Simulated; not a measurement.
# Ga2SeO (model structure) sheet: optical absorption, part 2 of 2

Aim: how much light one layer of Ga2SeO (model structure) absorbs, and at which energies. The structure is a model built here, which may or may not match a known phase.

DFT, PBE, plane-wave PAW, default files, scalar-relativistic, independent-particle optical response without local fields.

So far: Starting point; Relaxation.

## (3) Ground state and bands

The self-consistent density comes first; it also tells whether there is a gap, which decides the occupations and the need for a Drude term.

This step: DFT, PBE, plane-wave PAW, default files, scalar-relativistic, ground state.

Contents of input.yaml:

```yaml
crystal:
  lattice:
    - [3.4625296374, 2.9e-09, 0.0]
    - [-1.7312648212, 2.9986386259, 0.0]
    - [0.0, 0.0, 32.5208567467]
  atoms:
    - { symbol: Se, position: [0.0, 0.0, 0.2468333217] }
    - { symbol: Ga, position: [0.6666666667, 0.3333333333, 0.3641412791] }
    - { symbol: Ga, position: [0.6666666667, 0.3333333333, 0.2876597779] }
    - { symbol: O, position: [0.0, 0.0, 0.3802166328] }
  periodic: [true, true, false]
kpoints:
  mp_grid: { grid: [9, 9, 1] }
  band_path:
    path:
      - [0.0, 0.0, 0.0]
      - [0.5, 0.0, 0.0]
      - [0.33333333, 0.33333333, 0.0]
      - [0.0, 0.0, 0.0]
    npoints: 20
scf:
  occupations: { method: fermi_dirac, width: 0.05 }
  n_extra_bands: 8
hamiltonian:
  xc: pbe
  pseudopotentials: { kind: paw }
output:
  forces: true
  stress: true
  populations: true
  write_bands: true
  write_density: true
  write_potential: true
  elf: true
  volumetric_format: npy
```

The run is started by

```console
> dft run input.yaml --threads 4 --pin off --max-ram 8192MiB --backend cpu --events-out ev --progress --plain --runs-dir out
```

Numbers of over 12 decimals in the logs are rounded to 6 here.

Log:

```text
[...]
Crystal: 4 atoms, lattice volume = 337.660 Å³
Basis set: ecut = 420 eV, 6547 PW (Γ), exchange–correlation on 48×48×450 points (8 copies of the dense FFT grid, shifted against one another)
Bands: 32, of which v1, the nominal top of the filled ones, is band 24 counted from 1 (23 counted from 0)
Symmetry: 6 space group operations
[...]
k-points: 12 of 81 (time reversal used)
[...]
SCF iter   1: F=—  HF=-13603.294028 eV  |F-HF|=—  |Δ(HF+E_count)|=         —  Δρ=1.32e-3  dr2=8.45e-3  ethr=1.77e-3  ⟨swp⟩=9.8  Hψ=2268  notcnv=0  defer=14
[...]
SCF iter  11: F=-13603.294442 eV  HF=-13603.294443 eV  |F-HF|=7.46e-8  |Δ(HF+E_count)|=   1.15e-8  Δρ=1.14e-6  dr2=7.51e-8  ethr=2.56e-11  ⟨swp⟩=14.2  Hψ=3078  notcnv=0
SCF 1 converged in 11 iterations: F = -13603.294442 eV  dr2 = 7.51e-8
[...]
NSCF: frozen V_eff on 61 k-points
WARN: The output density's exchange-correlation potential varies sharply where the density is thin. Do not read a vacuum level from v_tot or v_xc, or from such a field of the output density. On a cell that repeats whose density bears no net charge and no dipole along the vacuum's axis use v_es (v_loc + v_h of the components); under efield.dipole_correction with no amplitude use v_es + v_field, which holds any externa [...]
SCF converged after 11 iterations
an eigenvalue changed by more than its tolerance at an iteration that met the thresholds in force, so the SCF went on 2 times, its first undamped step at iteration 9: the last check found none over its tolerance
Free energy (F): -13603.294442 eV
[...]
Internal energy: -13603.294105 eV  (E = F + TS)
E sigma→0 (E₀):  -13603.294274 eV
Entropy (-TS):   -0.000338 eV (-0.084 meV/atom)
Fermi energy:    -4.781697 eV
[...]
--- Forces (eV/Å), atoms counted from 1 ---
  atom   1  Se     0.00000000    -0.00000000    -0.00168631
  atom   2  Ga    -0.00000000     0.00000000     0.00075772
  atom   3  Ga    -0.00000000     0.00000000     0.00106222
  atom   4  O      0.00000000     0.00000000    -0.00006908
  max |Σ_I F_I| component: 6.46e-5 eV/Å
--- 2D stress c σ (N/m, compression-positive) ---
        0.034397      -0.000000       0.000000
       -0.000000       0.034397       0.000000
        0.000000       0.000000       0.000000
  P = ½ c Tr σ = 0.0344 N/m
--- Band table (eV; the first three rows and the last of 12) ---
  k-point 0: bands = [... 20 lower, -8.4081, -6.9992, -4.9964, -4.9964, -4.6029, -1.1833, -0.3370, -0.1737, ... 4 higher]
  k-point 1: bands = [... 20 lower, -8.5117, -6.5998, -6.1377, -5.2613, -4.2488, -0.8060, -0.1889, -0.0529, ... 4 higher]
  k-point 2: bands = [... 20 lower, -8.6455, -7.8143, -6.1784, -5.8224, -3.5754, -1.6407, -0.2379, 0.4058, ... 4 higher]
  k-point 11: bands = [... 20 lower, -9.3773, -8.1022, -7.3591, -6.8036, -2.9856, -1.7759, -0.7788, 0.1833, ... 4 higher]
  the weakly bound empty levels are not read free of the cell's end (no_gap_told)
--- Löwdin populations: 4 sites ---
  site symbol       q [e]
     0     Se     15.9957
     1     Ga     12.2737
     2     Ga     12.9658
     3      O      6.6371
  spilling = 0.002660 (of n_electrons = 48.000000)
```

It took 8.7 s on 4 threads of Intel Xeon Platinum 8488C (Sapphire Rapids), shared host; peak memory 0.9 GiB.

Numbers from this step:

* free energy: -13603.2944 eV
* Fermi energy: -4.782 eV
* gap by band count: 0.3935 eV
* electrons: 48
* symmetry operations: 6
* gap on the path: 0.3935 eV
* least direct gap on the path: 0.3935 eV

There is a gap, 0.39 eV on the path, so no carriers' term is needed.

Electronic bands along the path, in eV, zero at the Fermi level; v1 is the highest filled band, c1 the lowest empty one:

```
  point     v4     v3     v2     v1    c1    c2    c3    c4
      Γ  -3.63  -2.22  -0.21  -0.21  0.18  3.60  4.45  4.61
halfway  -3.98  -3.24  -1.35  -1.18  1.34  2.89  4.50  5.24
      M  -4.02  -2.92  -2.02  -1.89  1.19  2.43  3.81  4.52
halfway  -3.87  -3.31  -2.68  -1.95  1.68  3.05  4.00  4.61
      K  -4.60  -3.32  -2.58  -2.02  1.80  3.01  4.00  4.96
halfway  -4.03  -3.19  -2.16  -1.28  1.77  3.22  4.54  4.67
      Γ  -3.63  -2.22  -0.21  -0.21  0.18  3.60  4.45  4.61
```

Electrostatic potential energy in the ca plane at fractional y = 1.000, with atoms of Se and O within 0.2 Å of it. With pseudopotentials it is smooth inside the atoms' cores, unlike the true potential.

Values in eV, 5 rows by 16 columns, each cell a mean:
```
  0   0   0   0   0   0 -10 -19 -13  -2  -2 -16 -11   0   0   0
  0   0   0   0   0   0  -2 -10  -8  -5  -4  -7  -2   0   0   0
  0   0   0   0   0   0  -1  -3  -9  -7  -5 -11  -3   0   0   0
  0   0   0   0   0   0  -4 -15  -8  -4  -3  -7  -3   0   0   0
  0   0   0   0   0   0 -12 -16 -15  -2  -1 -20 -14   0   0   0
```
Atoms in or near the plane, at fractional coordinates: Se at (0.25, 0.00), O at (0.38, 0.00).

ELF in the ca plane at fractional y = 1.000, with atoms of Se and O within 0.2 Å of it. It is the smooth field of the valence electrons, not physical close to the nuclei.

Ten even steps from '0' (0.00) to '9' (0.86), each cell a mean:
```
00000000000001258997447752000389789852000000
00000000000000147999888752100158898531000000
00000000000000013678887533332223454210000000
00000000000000000123343323455322111000000000
00000000000000000001122223465322110000000000
00000000000000001356665333443222222100000000
00000000000000135899988642211135776420000000
00000000000000258998678752000269899742000000
00000000000001368997226752000488479852100000
```
Atoms in or near the plane, at fractional coordinates: Se at (0.25, 0.00), O at (0.38, 0.00).

## (4) Spectrum

The spectrum is a sum over vertical transitions between filled and empty bands at the fixed density, so many empty bands are needed.

This step: DFT, PBE, plane-wave PAW, default files, scalar-relativistic, independent-particle optical response without local fields.

input.yaml, the sections that differ from step 3:

```yaml
kpoints:
  mp_grid: { grid: [9, 9, 1] }
scf:
  occupations: { method: fixed }
output:
  optics:
    e_range: [0, 10]
    de: 0.05
    sigma: 0.15
    nscf_kmesh: { grid: [15, 15, 1] }
    bands: { spectra_wanted_up_to: 10 }
# crystal, hamiltonian: as in step 3
```

Log:

```text
[...]
Crystal: 4 atoms, lattice volume = 337.660 Å³
Basis set: ecut = 420 eV, 6547 PW (Γ)
Bands: 29, of which v1, the nominal top of the filled ones, is band 24 counted from 1 (23 counted from 0)
Symmetry: 6 space group operations
[...]
k-points: 12 of 81 (time reversal used)
[...]
SCF iter   1: F=—  HF=-13603.294454 eV  |F-HF|=—  |Δ(HF+E_count)|=         —  Δρ=1.34e-3  dr2=8.70e-3  ethr=1.77e-3  ⟨swp⟩=6.6  Hψ=1510  notcnv=0  defer=34
[...]
SCF iter  14: F=-13603.294476 eV  HF=-13603.294476 eV  |F-HF|=4.91e-11  |Δ(HF+E_count)|=  2.18e-11  Δρ=2.55e-8  dr2=4.40e-12  ethr=1.00e-12  ⟨swp⟩=2.1  Hψ=1031  notcnv=0
SCF 1 converged in 14 iterations: F = -13603.294476 eV  dr2 = 4.40e-12
[...]
output.optics: what the bands over the 57 summed would add to eps1, eps2 and the energy-loss function is held between a lower and an upper bound (9 Lanczos steps). eps1, eps2 and their loss function (loss_summed_bands) are given on every row as the summed bands alone make them. Along an axis, on a row where the two bounds hold the loss function to about 1 % of the greater of itself and 0.5 % of |1/eps|, its cell (loss_completed) is given, with the completed eps1 and eps2 that it is formed of (a cell that is left empty reads nan in the table and null in the record). The two bounds hold it so along every axis on all 201 rows up to 10.000 eV. [rest of the remark cut]
SCF converged after 14 iterations
Free energy (F): -13603.294476 eV
[...]
Internal energy: -13603.294476 eV  (E = F + TS)
E sigma→0 (E₀):  -13603.294476 eV
Fermi energy:    -4.993892 eV
[...]
--- Band table (eV; the first three rows and the last of 12) ---
  k-point 0: bands = [... 20 lower, -8.4082, -6.9991, -4.9939, -4.9939, -4.6022, -1.1817 (-1.1817°), -0.3394 (-0.3470°), -0.1766, ... 1 higher]
  k-point 1: bands = [... 20 lower, -8.5118, -6.5994, -6.1353, -5.2588, -4.2483, -0.8046 (-0.8047°), -0.1889 (-0.1918°), -0.0547, ... 1 higher]
  k-point 2: bands = [... 20 lower, -8.6448, -7.8122, -6.1778, -5.8199, -3.5751, -1.6392, -0.2369 (-0.2370°), 0.4057, ... 1 higher]
  k-point 11: bands = [... 20 lower, -9.3750, -8.1019, -7.3576, -6.8027, -2.9844, -1.7752, -0.7779, 0.1837, ... 1 higher]
  ° read free of the cell's end (the report's vacuum.weakly_bound_levels)
```

The job ended after 35 s (4 threads; peak memory 1.3 GiB; 2.2 min of CPU time).

Read-outs, printed or worked out from the files:

| Item | Value |
| --- | --- |
| static polarisability along x | 5.145 Å |
| onset (0.5 % absorbance, or the direct gap if higher) | 0.4448 eV |
| strongest absorbance peak | 5.688 eV |
| peak absorbance | 22.67 % |
| least direct gap on the mesh | 0.3917 eV |
| bands summed | 57 |
| spectra valid up to | 15.61 eV |
| program's estimate of the k-sum error in Im epsilon | 0.04 % |
| electrons in the f-sum | 14.87 |

The absorbance of the free sheet, E ∥ x or y by photon energy; read off at these points:

```
photon energy (eV)  absorbance of the free sheet, E ∥ x or y (%)
             0.000                                             0
             0.250                                        0.0528
             0.500                                         0.576
             0.750                                         0.307
             1.000                                         0.178
             1.250                                         0.142
             1.500                                         0.130
             1.750                                         0.129
             2.000                                         0.146
             2.250                                          1.29
             2.500                                          3.24
             2.750                                          6.35
             2.900                                          8.12
             3.000                                          7.70
             3.250                                          5.33
             3.500                                          4.12
             3.750                                          7.95
             4.000                                          9.65
             4.250                                          19.0
             4.400                                          21.6
             4.500                                          20.1
             4.750                                          13.4
             5.000                                          11.9
             5.250                                          12.7
             5.500                                          16.3
             5.700                                          22.6
             5.750                                          22.1
             6.000                                          17.6
             6.250                                          14.4
             6.500                                          19.0
             6.750                                          17.5
             7.000                                          16.7
             7.250                                          15.5
             7.500                                          14.8
             7.750                                          10.8
             8.000                                          8.59
             8.250                                          10.3
             8.350                                          11.0
             8.500                                          10.3
             8.750                                          8.88
             9.000                                          8.15
             9.250                                          8.50
             9.500                                          7.29
             9.750                                          7.09
            10.000                                          7.22
```

The Im polarisability per area, E ∥ x or y has structure finer than the step of the table below, so its rows give means over 0.5 eV, whole bins alone (the curve runs from 0 to 10 eV). Peaks (eV: height): 0.50: 1.82, 2.90: 4.80, 4.35: 10.1, 5.70: 8.25, 6.50: 5.75.

Table of Im polarisability per area, E ∥ x or y by photon energy; means over each step:

photon energy (eV), Im polarisability per area, E ∥ x or y (Å) and a bar:
```
      0.5        1.2 ####
      1.0        0.3 #
      1.5        0.1 
      2.0        0.2 
      2.5        2.2 ########
      3.0        4.0 ##############
      3.5        2.4 ########
      4.0        5.2 ###################
      4.5        8.3 ##############################
      5.0        4.5 ################
      5.5        6.0 ######################
      6.0        5.7 #####################
      6.5        5.2 ###################
      7.0        4.5 ################
      7.5        3.5 ############
      8.0        2.0 #######
      8.5        2.1 #######
      9.0        1.6 #####
      9.5        1.4 #####
```

The Re polarisability per area, E ∥ x or y by photon energy:

```
photon energy (eV)  Re polarisability per area, E ∥ x or y (Å)
              0.00                                        5.15
              0.25                                        5.64
              0.50                                        4.46
              0.75                                        3.73
              1.00                                        4.04
              1.25                                        4.30
              1.50                                        4.58
              1.75                                        4.95
              2.00                                        5.56
              2.25                                        6.86
              2.50                                        6.32
              2.75                                        6.90
              3.00                                        4.14
              3.25                                        3.70
              3.50                                        4.99
              3.75                                        6.51
              4.00                                        7.07
              4.25                                        6.45
              4.50                                       0.632
              4.75                                      -0.117
              5.00                                        1.39
              5.25                                        1.60
              5.50                                        3.79
              5.75                                     -0.0410
              6.00                                       -1.56
              6.25                                      -0.158
              6.50                                      -0.718
              6.75                                       -1.45
              7.00                                       -2.04
              7.25                                       -2.11
              7.50                                       -2.65
              7.75                                       -2.79
              8.00                                       -2.04
              8.25                                       -1.49
              8.50                                       -1.92
              8.75                                       -1.80
              9.00                                       -1.67
              9.25                                       -1.49
              9.50                                       -1.57
              9.75                                       -1.29
             10.00                                       -1.15
```

## (5) What came out

```json
{
  "gap on the path": "0.394 eV",
  "least direct gap on the path": "0.394 eV",
  "static polarisability along x": "5.15 Å",
  "onset (0.5 % absorbance, or the direct gap if higher)": "0.445 eV",
  "strongest absorbance peak": "5.69 eV",
  "peak absorbance": "22.7 %"
}
```

What this shows: At this level (PBE, independent particles) the Ga2SeO sheet has a static in-plane polarisability of 5.15 Å and absorbs 1.3 % of green light at normal incidence. The gap on the path is direct, 0.39 eV. In the base run the highest peak of the absorbance is 22.7 % of normally incident light, at 5.69 eV (E ∥ x, up to 10 eV). Excitons and phonon-assisted transitions are missing, and so are local fields; PBE gaps are as a rule too small, which pulls the onset down and the polarisability up. In the base run ε includes the program's bounded estimate of what the bands above those summed add. In the base run the cell is 32.5 Å high, and the in-plane polarisability is (ε − 1) times that height over 4π; a run in another cell uses its own height.

[Logs are printed without paths, hosts, clocks, repeated set-up lines and the standing remarks that a program may print on its own settings, such as how far it seeks lower states.]

[Hosts, paths, dates, database ids (printed as entryN), source tags and the programs' standing remarks are cut or masked in the printed files.]
